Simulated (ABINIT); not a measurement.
Related calculations, starting from BAs (F-43m).

Symmetry: F-43m, No. 216, cubic system. The conventional cell has a = 4.777 Å, b = 4.777 Å, c = 4.777 Å, α = 90.00°, β = 90.00°, γ = 90.00°. Nearest to B lie 4 As at 2.07 Å. As has 4 B at 2.07 Å nearest. Farther neighbours are not listed.

```xyz
2
Lattice="0.0000 2.3885 2.3885 2.3885 0.0000 2.3885 2.3885 2.3885 0.0000" Properties=species:S:1:pos:R:3 pbc="T T T"
B     0.0000    0.0000    0.0000
As    1.1942    1.1942    1.1942
```

The cell and positions come from the Crystallography Open Database and are kept as given unless a step says otherwise.

One G0W0 run on LDA (6×6×6 mesh, 106 bands, screening to 179.6 eV, Godby-Needs plasmon pole) corrected all points of the mesh. The rows give the highest filled level at some of them and its correction, each set counted from its own valence top. Program: ABINIT 10.8.3.

```csv
k point,LDA level (eV),correction (eV)
"(-0.333, 0.500, 0.167)",-4.961,-0.245
"(-0.333, 0.333, 0.167)",-3.862,-0.186
"(0.333, 0.333, 0.000)",-3.449,-0.174
"(0.333, 0.167, 0.000)",-2.509,-0.116
"(0.500, 0.000, 0.000)",-1.815,-0.092
"(0.333, 0.000, 0.000)",-1.51,-0.069
"(0.167, 0.000, 0.000)",-0.6792,-0.015
```

Q: Fit the values against the LDA level by a straight line and predict the withheld point, (-0.333, 0.333, 0.000) (LDA level = -3.044). How good is the prediction?

Least squares: the means are x = -2.684 and y = -0.128 eV; Σ(x − x̄)(y − ȳ) = 0.699 and Σ(x − x̄)² = 13.34, so the slope is 0.05239.

correction: 0.012 +0.0524 x eV, with an r.m.s. residual of 0.006 eV. It predicts -0.147 eV; the run gave -0.158 eV, a miss of −0.011 eV, 5 % of the range of the series. The prediction is good.

A rigid shift has slope zero. Here the highest filled band is stretched by 5.2 %, and over these points the correction spans 0.23 eV.

Limits: not at the basis limit; no spin-orbit coupling.

Measured cost of this study's runs, whether or not they are used above (ABINIT, LDA, BAs, 2 atoms, cutoff 44 Ha), all on 8 MPI ranks of Arm Neoverse V2, shared host:

| run | k-mesh | bands | screening cutoff | frequencies | wall time |
| --- | --- | --- | --- | --- | --- |
| SCF | 8×8×8 | – | – | – | 7.4 s |
| states at fixed density | 6×6×6 | 114 | – | – | 28 s |
| screening | 6×6×6 | 106 | 6.6 Ha | plasmon pole | 65 s |
| G0W0 self-energy | 6×6×6 | 106 | 6.6 Ha | plasmon pole | 3 min |

Each time is that of one step. Some steps read the files of earlier runs, which need not all be listed here.

[Paths, hosts, dates, memory and timing lines, banners, echoed tables and standing remarks are left out of the program output.]

[Logs are printed without paths, hosts, clocks, repeated set-up lines and the standing remarks that a program may print on its own settings, such as how far it seeks lower states.]

[Runs of the session that timed out or met a known fault of the program may be left out.]

[Hosts, paths, dates, database ids (printed as entryN), source tags and the programs' standing remarks are cut or masked in the printed files.]

[G0W0 gaps are taken among the corrected bands and points alone; a level outside them can change the order at an edge.]

[Where the unnamed code stands beside ABINIT at settings called matched, ABINIT's density can come from a denser mesh and the files from another edition; pairs whose starting gaps differed by over 0.03 eV were left out, so agreement reads better than it is.]
